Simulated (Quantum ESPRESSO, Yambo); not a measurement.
Two runs on CaF2 (Fluorite).

```
Ca F
1.0
     0.00000    2.73100    2.73100
     2.73100    0.00000    2.73100
     2.73100    2.73100    0.00000
Ca F
1 2
Direct
  0.00000 0.00000 0.00000
  0.25000 0.25000 0.25000
  0.75000 0.75000 0.75000
```

The cell and positions come from the Crystallography Open Database and are kept as given unless a step says otherwise.

The first (Yambo, G0W0 on PBE, norm-conserving files, 4×4×4 mesh, 208 bands, screening to 231.3 eV, Godby-Needs plasmon pole) moved the gap on the mesh from 7.33 eV to 10.36 eV.

What gap does the second give (Yambo, one-shot Hartree-Fock on PBE, norm-conserving files, 4×4×4 mesh, 208 bands, static)?

19.00 eV, that is +8.64 eV from the first. Without screening, exchange opens the gap far too much.

The 4×4×4 mesh is coarse for this cell, which bears on the long-range parts of exchange and screening.

Wall times in the study that this comes from, which may hold more runs than are used here (CaF2, 3 atoms, cutoff 72 Ry), all on 4 MPI ranks of Arm Neoverse V1, shared host:

| program | run | level | k-mesh | bands | screening cutoff | frequencies | wall time |
| --- | --- | --- | --- | --- | --- | --- | --- |
| Quantum ESPRESSO's pw.x | SCF | PBE | 6×6×6 | – | – | – | 4.6 s |
| Quantum ESPRESSO's pw.x | states at fixed density | PBE | 4×4×4 | 492 | – | – | 67 s |

Each time is that of one step. Some steps read the files of earlier runs, which need not all be listed here.

[Paths, hosts, dates, memory and timing lines, banners, echoed tables and standing remarks are left out of the program output.]

[Logs are printed without paths, hosts, clocks, repeated set-up lines and the standing remarks that a program may print on its own settings, such as how far it seeks lower states.]

[Runs of the session that timed out or met a known fault of the program may be left out.]

[Hosts, paths, dates, database ids (printed as entryN), source tags and the programs' standing remarks are cut or masked in the printed files.]

[This study's Quantum ESPRESSO runs used version 7.5.]
